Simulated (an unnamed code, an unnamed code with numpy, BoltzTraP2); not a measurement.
# Band extrema and thermoelectric coefficients of TlBr, part 3 of 3

Aim: where do the bands of TlBr have their extrema, how heavy are electrons and holes, and what Seebeck coefficient follows?

unnamed code; DFT LDA, scalar-relativistic, plane waves, PAW.

So far, gap on the ground-state mesh (eV): step 2 (a first look on a coarse mesh) 1.95; step 3 (relaxing the structure) 1.49; step 5 (tighter thresholds) 1.49; step 6 (band mesh and path) 1.49; step 7 (curvature at the band edges) 1.49.

## (8) Transport from the interpolated bands

Boltzmann transport with one relaxation time: doping only moves the chemical potential, and τ drops out of the Seebeck and Hall coefficients.

This step: DFT LDA, scalar-relativistic, plane waves, PAW (unnamed code with numpy post-processing).

This step gave:

| Quantity | Value |
| --- | --- |
| hole density-of-states mass at 300 K | 0.784 m_e, all valleys |
| electron density-of-states mass at 300 K | 0.679 m_e, all valleys; rough where light |
| gap used | 1.490 eV |

Rigid bands, constant relaxation time; rows that the mesh does not resolve are left out; x, y and z agree. Transport, by row, the first 40 of 48 rows:

```
T (K)  doping (cm^-3, + holes)  mu - E_VBM (eV)  S x (uV/K)  sigma/tau x (1/(Ω m s))  kappa_e/tau x (W/(m K s))  S² sigma/tau x (W/(m K² s))  R_H, B along z (cm³/C)  Lorenz number (1e-8 V²/K²)  conductivity mass (m_e)  minority/majority carriers  mean S with tau ~ 1/DOS (uV/K)
  300                 -1.00e21            1.923       -25.8                  7.14e19                    5.19e14                      4.76e10                -0.00571                        2.42                    0.395                    8.70e-35                            -7.9
  300                 -3.00e20            1.706       -48.8                  2.56e19                    1.80e14                      6.10e10                 -0.0203                        2.34                     0.33                    1.30e-30                           -23.9
  300                 -1.00e20            1.596       -91.5                  9.39e18                    6.12e13                      7.87e10                 -0.0619                        2.17                      0.3                    2.70e-28                           -58.3
  300                 -3.00e19            1.528      -165.6                  2.95e18                    1.76e13                      8.10e10                  -0.207                        1.99                    0.286                    1.30e-26                          -122.5
  300                 -1.00e19            1.487      -249.4                  1.00e18                    5.71e12                      6.23e10                  -0.623                         1.9                    0.282                    1.80e-25                          -200.7
  300                 -3.00e18            1.452      -349.1                  3.02e17                    1.69e12                      3.68e10                   -2.08                        1.86                     0.28                    2.40e-24                          -297.7
  300                 -1.00e18            1.422      -442.5                  1.01e17                    5.60e11                      1.98e10                   -6.23                        1.85                    0.279                    2.20e-23                          -390.3
  300                 -1.00e17            1.362      -640.4                  1.01e16                    5.59e10                       4.14e9                   -62.3                        1.85                    0.279                    2.30e-21                          -587.8
  300                  1.00e17           0.1333       658.5                  8.61e15                    4.76e10                       3.73e9                    62.3                        1.84                    0.327                    2.30e-21                           604.8
  300                  1.00e18           0.0734       460.5                  8.60e16                    4.76e11                      1.82e10                    6.23                        1.85                    0.328                    2.20e-23                           407.1
  300                  3.00e18            0.044       366.9                  2.57e17                    1.43e12                      3.47e10                    2.08                        1.86                    0.328                    2.40e-24                           313.8
  300                  1.00e19           0.0094       266.7                  8.52e17                    4.82e12                      6.06e10                   0.623                        1.89                    0.331                    1.90e-25                           215.1
  300                  3.00e19          -0.0284       181.3                  2.50e18                    1.47e13                      8.24e10                   0.207                        1.96                    0.337                    1.50e-26                           133.3
  300                  1.00e20          -0.0889       103.8                  7.88e18                    5.04e13                      8.50e10                  0.0617                        2.13                    0.358                    4.20e-28                            63.9
  300                  3.00e20          -0.1819        57.4                  2.10e19                    1.46e14                      6.92e10                    0.02                        2.31                    0.403                    3.80e-30                            24.3
  300                  1.00e21          -0.3515        33.1                  5.58e19                    4.08e14                      6.09e10                  0.0053                        2.44                    0.505                    1.60e-33                             2.9
  600                 -1.00e21            1.914       -51.7                  7.06e19                    1.00e15                      1.88e11                -0.00569                        2.37                    0.399                    4.50e-18                           -16.9
  600                 -3.00e20            1.693       -94.6                  2.49e19                    3.27e14                      2.23e11                 -0.0203                        2.18                    0.339                    1.10e-15                           -52.2
  600                 -1.00e20            1.573      -159.4                  8.97e18                    1.08e14                      2.28e11                 -0.0617                        2.01                    0.314                    3.30e-14                          -111.2
  600                 -3.00e19            1.484      -249.7                  2.78e18                    3.18e13                      1.74e11                  -0.207                         1.9                    0.304                    6.10e-13                          -197.3
  600                 -1.00e19             1.42      -340.1                  9.38e17                    1.05e13                      1.09e11                  -0.621                        1.86                      0.3                    6.40e-12                          -285.9
  600                 -3.00e18            1.355      -442.3                  2.82e17                    3.14e12                      5.53e10                   -2.07                        1.85                    0.299                    7.50e-11                          -387.4
  600                 -1.00e18            1.297      -536.5                  9.43e16                    1.04e12                      2.71e10                   -6.21                        1.85                    0.299                    6.90e-10                          -481.4
  600                 -1.00e17            1.177      -734.7                  9.43e15                    1.04e11                       5.09e9                   -62.1                        1.84                    0.299                     6.90e-8                          -679.6
  600                  1.00e17           0.3252       756.3                  7.75e15                    8.71e10                       4.44e9                      62                        1.87                    0.363                     6.90e-8                           694.9
  600                  1.00e18           0.2059       558.1                  7.75e16                    8.71e11                      2.41e10                     6.2                        1.87                    0.364                    6.90e-10                           496.7
  600                  3.00e18           0.1485       463.8                  2.32e17                    2.62e12                      4.99e10                    2.07                        1.88                    0.364                    7.60e-11                           402.5
  600                  1.00e19           0.0841       361.4                  7.70e17                    8.73e12                      1.01e11                   0.619                        1.89                    0.366                    6.50e-12                           300.5
  600                  3.00e19           0.0213       270.5                  2.28e18                    2.63e13                      1.67e11                   0.206                        1.92                     0.37                    6.50e-13                           210.4
  600                  1.00e20          -0.0605       178.8                  7.31e18                    8.84e13                      2.34e11                  0.0612                        2.02                    0.386                    4.00e-14                           120.7
  600                  3.00e20          -0.1644       111.8                  2.00e19                    2.63e14                      2.49e11                  0.0198                         2.2                    0.423                    1.80e-15                            55.6
  600                  1.00e21           -0.337        69.2                  5.45e19                    8.04e14                      2.61e11                 0.00524                        2.46                    0.517                    1.90e-17                            10.5
  900                 -1.00e21              1.9       -77.6                  6.92e19                    1.44e15                      4.17e11                -0.00565                        2.31                    0.407                    2.50e-12                           -28.2
  900                 -3.00e20            1.671      -134.3                  2.40e19                    4.54e14                      4.33e11                 -0.0201                         2.1                    0.352                    1.60e-10                           -80.4
  900                 -1.00e20            1.534      -209.2                  8.52e18                    1.51e14                      3.73e11                 -0.0614                        1.97                    0.331                     2.80e-9                          -152.2
  900                 -3.00e19            1.421      -304.8                  2.62e18                    4.49e13                      2.44e11                  -0.206                         1.9                    0.322                     4.00e-8                            -246
  900                 -1.00e19             1.33        -397                  8.81e17                    1.49e13                      1.39e11                  -0.618                        1.88                     0.32                     3.90e-7                          -337.5
  900                 -3.00e18            1.234      -499.8                  2.65e17                    4.47e12                      6.62e10                   -2.06                        1.87                    0.319                     4.50e-6                          -440.1
  900                 -1.00e18            1.149      -594.2                  8.84e16                    1.50e12                      3.12e10                   -6.18                        1.88                    0.319                     4.10e-5                          -534.4
  900                 -1.00e17           0.9699      -785.5                  8.91e15                    2.61e11                       5.50e9                     -61                        3.26                    0.318                      0.0041                          -727.6
```

Mean of the diagonal. Table of Seebeck coefficient by p-type doping:

| p-type doping (cm^-3) | 300 K (μV/K) | 600 K (μV/K) | 900 K (μV/K) |
| --- | --- | --- | --- |
| 1.0e17 | 658 | 756 | 810 |
| 1.0e18 | 460 | 558 | 622 |
| 3.0e18 | 367 | 464 | 528 |
| 1.0e19 | 267 | 361 | 425 |
| 3.0e19 | 181 | 270 | 333 |
| 1.0e20 | 104 | 179 | 237 |
| 3.0e20 | 57.4 | 112 | 161 |
| 1.0e21 | 33.1 | 69.2 | 105 |

Table of density of states by energy, zero at the valence-band maximum; read off at these points:

```
energy (eV)  density of states (states/eV/cell)
      -1.50                               0.811
      -1.40                               0.973
      -1.30                                1.22
      -1.20                                1.58
      -1.10                                2.05
      -1.08                                2.09
      -1.00                                1.79
      -0.92                                1.69
      -0.90                                1.48
      -0.80                                1.39
      -0.70                                1.31
      -0.60                                1.18
      -0.50                               0.713
      -0.40                               0.454
      -0.30                               0.265
      -0.20                               0.181
      -0.10                               0.115
       0.00                               0.009
       0.10                                   0
       0.20                                   0
       0.30                                   0
       0.40                                   0
       0.50                                   0
       0.60                                   0
       0.70                                   0
       0.80                                   0
       0.90                                   0
       1.00                                   0
       1.10                                   0
       1.20                                   0
       1.30                                   0
       1.40                                   0
       1.50                                0.02
       1.60                               0.093
       1.70                               0.128
       1.80                               0.225
       1.90                               0.298
       2.00                               0.373
       2.10                               0.488
       2.20                               0.612
       2.30                               0.718
       2.40                               0.965
       2.50                               0.912
       2.60                               0.993
       2.70                               0.985
       2.80                               0.966
       2.90                                1.13
       2.96                                1.16
```

Settings: bands on 18×18×18 points, 1247 star functions (5 a point), sums on 108×108×108; no shift of the gap.

The thermal density-of-states mass of electrons, 0.68 mₑ, agrees with 0.66 mₑ from the curvature and the valley count.

## (9) BoltzTraP2

A public code on the same bands checks the own sums.

This step: DFT LDA, scalar-relativistic, plane waves, PAW; rigid bands, constant relaxation time (BoltzTraP2 26.3.1).

Run with:

```bash
$ btp2 -vv -n 2 interpolate -m 5 -e -0.1 -E 0.1 boltztrap.boltztrap
$ btp2 -vv -n 2 integrate interpolation.bt2 300:1000:300
```

Numbers of over 12 decimals in the logs are rounded to 6 here.

The log of the run:

```text
[... loader messages cut ...]
INFO    │ successfully loaded a VASP calculation
INFO    │ Fermi energy: 0.207314
INFO    │ Number of independent second-order linear response tensors: 1
INFO    │ Nvalence (before BANDANA) = 20.0
INFO    │ BANDANA output
INFO    │ 7 0.036058 0.107726 True
INFO    │ 8 0.057333 0.108652 True
INFO    │ 9 0.074266 0.179938 True
INFO    │ 10 0.234691 0.407269 True
INFO    │ Nvalence (after BANDANA chops off low and high lying bands) = 6.0
INFO    │ there are 195 irreducible k points in the input
INFO    │ 975 irreducible k points have been requested
INFO    │ 48 unique rotations
INFO    │ 46800 total k points in the sphere
INFO    │ 1174 irreducible k points have been generated
INFO    │ the interpolation took 0.336 s
INFO    │ about to save the results to <dir>
INFO    │ saving the results took 0.0647 s
INFO    │ successfully loaded a BT2 calculation
INFO    │ Fermi energy: 0.207314
INFO    │ sucessfully loaded interpolation.bt2
INFO    │ rebuilding the bands took 0.436 s
INFO    │ computing the DOS took 0.254 s
INFO    │ smoothing the DOS took 0.000666 s
INFO    │ Temperatures: [300. 600. 900.]
INFO    │ Fermi level from DFT: 0.207314
INFO    │ Refined Fermi level: 0.207283
INFO    │ Intrinsic chemical potential for each T: [0.20728273 0.20728273 0.20728273]
INFO    │ Chemical potentials: [0.06257129 0.06304576 0.06352022 0.06399469 0.06446915 0.06494361
INFO    │  ...
INFO    │ computing the FD moments took 0.187 s
INFO    │ trace output file: interpolation.trace
INFO    │ conductivity/seebeck output file: interpolation.condtens
INFO    │ Hall coefficient output file: interpolation.halltens
INFO    │ JSON output file: interpolation.btj
```

It took 4.4 s on 2 threads of Intel Xeon Platinum 8488C (Sapphire Rapids), shared host; peak memory 0.79 GiB.

Resolved: 1.6 or more steps of the interpolation mesh to the thermal or Fermi wavevector, and some 400 points in the thermal shell; interpolated between the rows of .condtens and .halltens to the stated doping; x, y and z agree. Transport, by row:

```csv
T (K),"doping (cm^-3, + holes)",mu - E_VBM (eV),S x (uV/K),sigma/tau x (1/(Ω m s)),kappa_e/tau x (W/(m K s)),"R_H xyz, B along z (cm³/C)",resolved by the mesh
300,-1.00e21,1.924,-28.2,7.08e19,5.20e14,-0.00576,no
300,-3.00e20,1.706,-50.5,2.56e19,1.80e14,-0.0202,no
300,-1.00e20,1.595,-89.6,9.28e18,6.28e13,-0.0627,no
300,-3.00e19,1.528,-165,3.02e18,1.73e13,-0.202,no
300,-1.00e19,1.488,-251.6,1.02e18,5.57e12,-0.612,no
300,-1.00e18,1.423,-445.4,1.01e17,5.50e11,-6.19,no
300,1.00e18,0.0743,454.8,8.62e16,4.82e11,6.24,no
300,1.00e19,0.0104,261.6,8.43e17,4.90e12,0.631,no
300,3.00e19,-0.0277,178.2,2.44e18,1.51e13,0.213,no
300,1.00e20,-0.0896,106.4,7.79e18,5.01e13,0.0624,no
300,3.00e20,-0.1827,57.9,2.11e19,1.47e14,0.0199,no
300,1.00e21,-0.3509,29.9,5.58e19,4.09e14,0.00532,yes
600,-1.00e21,1.915,-52.6,7.04e19,1.00e15,-0.00571,yes
600,-3.00e20,1.694,-94.2,2.49e19,3.25e14,-0.0202,yes
600,-1.00e20,1.573,-159,8.97e18,1.08e14,-0.0617,no
600,-3.00e19,1.485,-249,2.80e18,3.18e13,-0.206,yes
600,-1.00e19,1.42,-339.6,9.44e17,1.05e13,-0.617,yes
600,-1.00e18,1.297,-536.2,9.49e16,1.04e12,-6.17,yes
600,1.00e18,0.2063,557.4,7.69e16,8.84e11,6.25,yes
600,1.00e19,0.0844,361,7.64e17,8.87e12,0.625,yes
600,3.00e19,0.0215,270.6,2.26e18,2.66e13,0.208,yes
600,1.00e20,-0.0608,179.8,7.28e18,8.87e13,0.0614,no
600,3.00e20,-0.1649,112.5,2.01e19,2.63e14,0.0197,yes
600,1.00e21,-0.3369,68.2,5.45e19,8.04e14,0.00524,yes
900,-1.00e21,1.901,-78.1,6.92e19,1.44e15,-0.00565,yes
900,-3.00e20,1.671,-134,2.40e19,4.55e14,-0.0201,yes
900,-1.00e20,1.535,-208.8,8.52e18,1.51e14,-0.0613,yes
900,-3.00e19,1.421,-304.3,2.63e18,4.49e13,-0.205,yes
900,-1.00e19,1.33,-396.5,8.83e17,1.49e13,-0.616,yes
900,-1.00e18,1.149,-593.7,8.87e16,1.49e12,-6.16,yes
900,1.00e18,0.3645,622.6,6.96e16,1.26e12,6.13,yes
900,1.00e19,0.184,425.5,6.93e17,1.25e13,0.612,yes
900,3.00e19,0.0945,333.2,2.06e18,3.75e13,0.203,yes
900,1.00e20,-0.013,237.3,6.68e18,1.25e14,0.0602,yes
900,3.00e20,-0.133,161.5,1.87e19,3.69e14,0.0194,yes
900,1.00e21,-0.3127,104.5,5.26e19,1.13e15,0.00513,yes
```

Where its mesh resolves the carriers it lies within 4 µV/K of the own sums, in the mean over directions.

## (10) Summary of results

```json
{
  "gap": "1.490 eV, direct",
  "valence-band maximum": "L",
  "conduction-band minimum": "L",
  "electron masses (mₑ)": "0.234, 0.274, 0.274",
  "electron valleys": "4",
  "hole masses (mₑ)": "0.288, 0.288, 0.308",
  "hole valleys": "4",
  "Seebeck coefficient at 300 K, n-type 1e19 cm⁻³ (x, y, z)": "-249, -249, -249 µV/K",
  "Seebeck coefficient at 300 K, p-type 1e19 cm⁻³ (x, y, z)": "267, 267, 267 µV/K"
}
```

What this shows: TlBr has a direct gap of 1.49 eV at this level, from L to L, with conductivity masses of 0.26 mₑ (from the curvature) for electrons and 0.29 mₑ for holes. At 1e20 cm⁻³ and 300 K the power factor over τ is about equal for electrons and holes. BoltzTraP2 and the finer own interpolation differ by 0 µV/K in the median over 23 shared points, 3 at most. Between 1e17 and 1e18 cm⁻³ the Seebeck coefficient of holes falls by 198 µV/K, the (k/e) ln 10 = 198 µV/K a decade of a non-degenerate gas. The Lorenz number goes from 1.84 there (1.86 for one parabolic band at constant τ) to 2.44 at 1e21 cm⁻³, near the degenerate limit of 2.44, in 1e-8 V²/K². Semilocal functionals usually give gaps that are too small, and light masses that are too light along with them. Spin–orbit coupling is left out, which can shift and split bands of the heavier elements.

[Launcher and loader lines and one remark on files are left out of these logs.]

[Logs are printed without paths, hosts, clocks, repeated set-up lines and the standing remarks that a program may print on its own settings, such as how far it seeks lower states.]

[Hosts, paths, dates, database ids (printed as entryN), source tags and the programs' standing remarks are cut or masked in the printed files.]
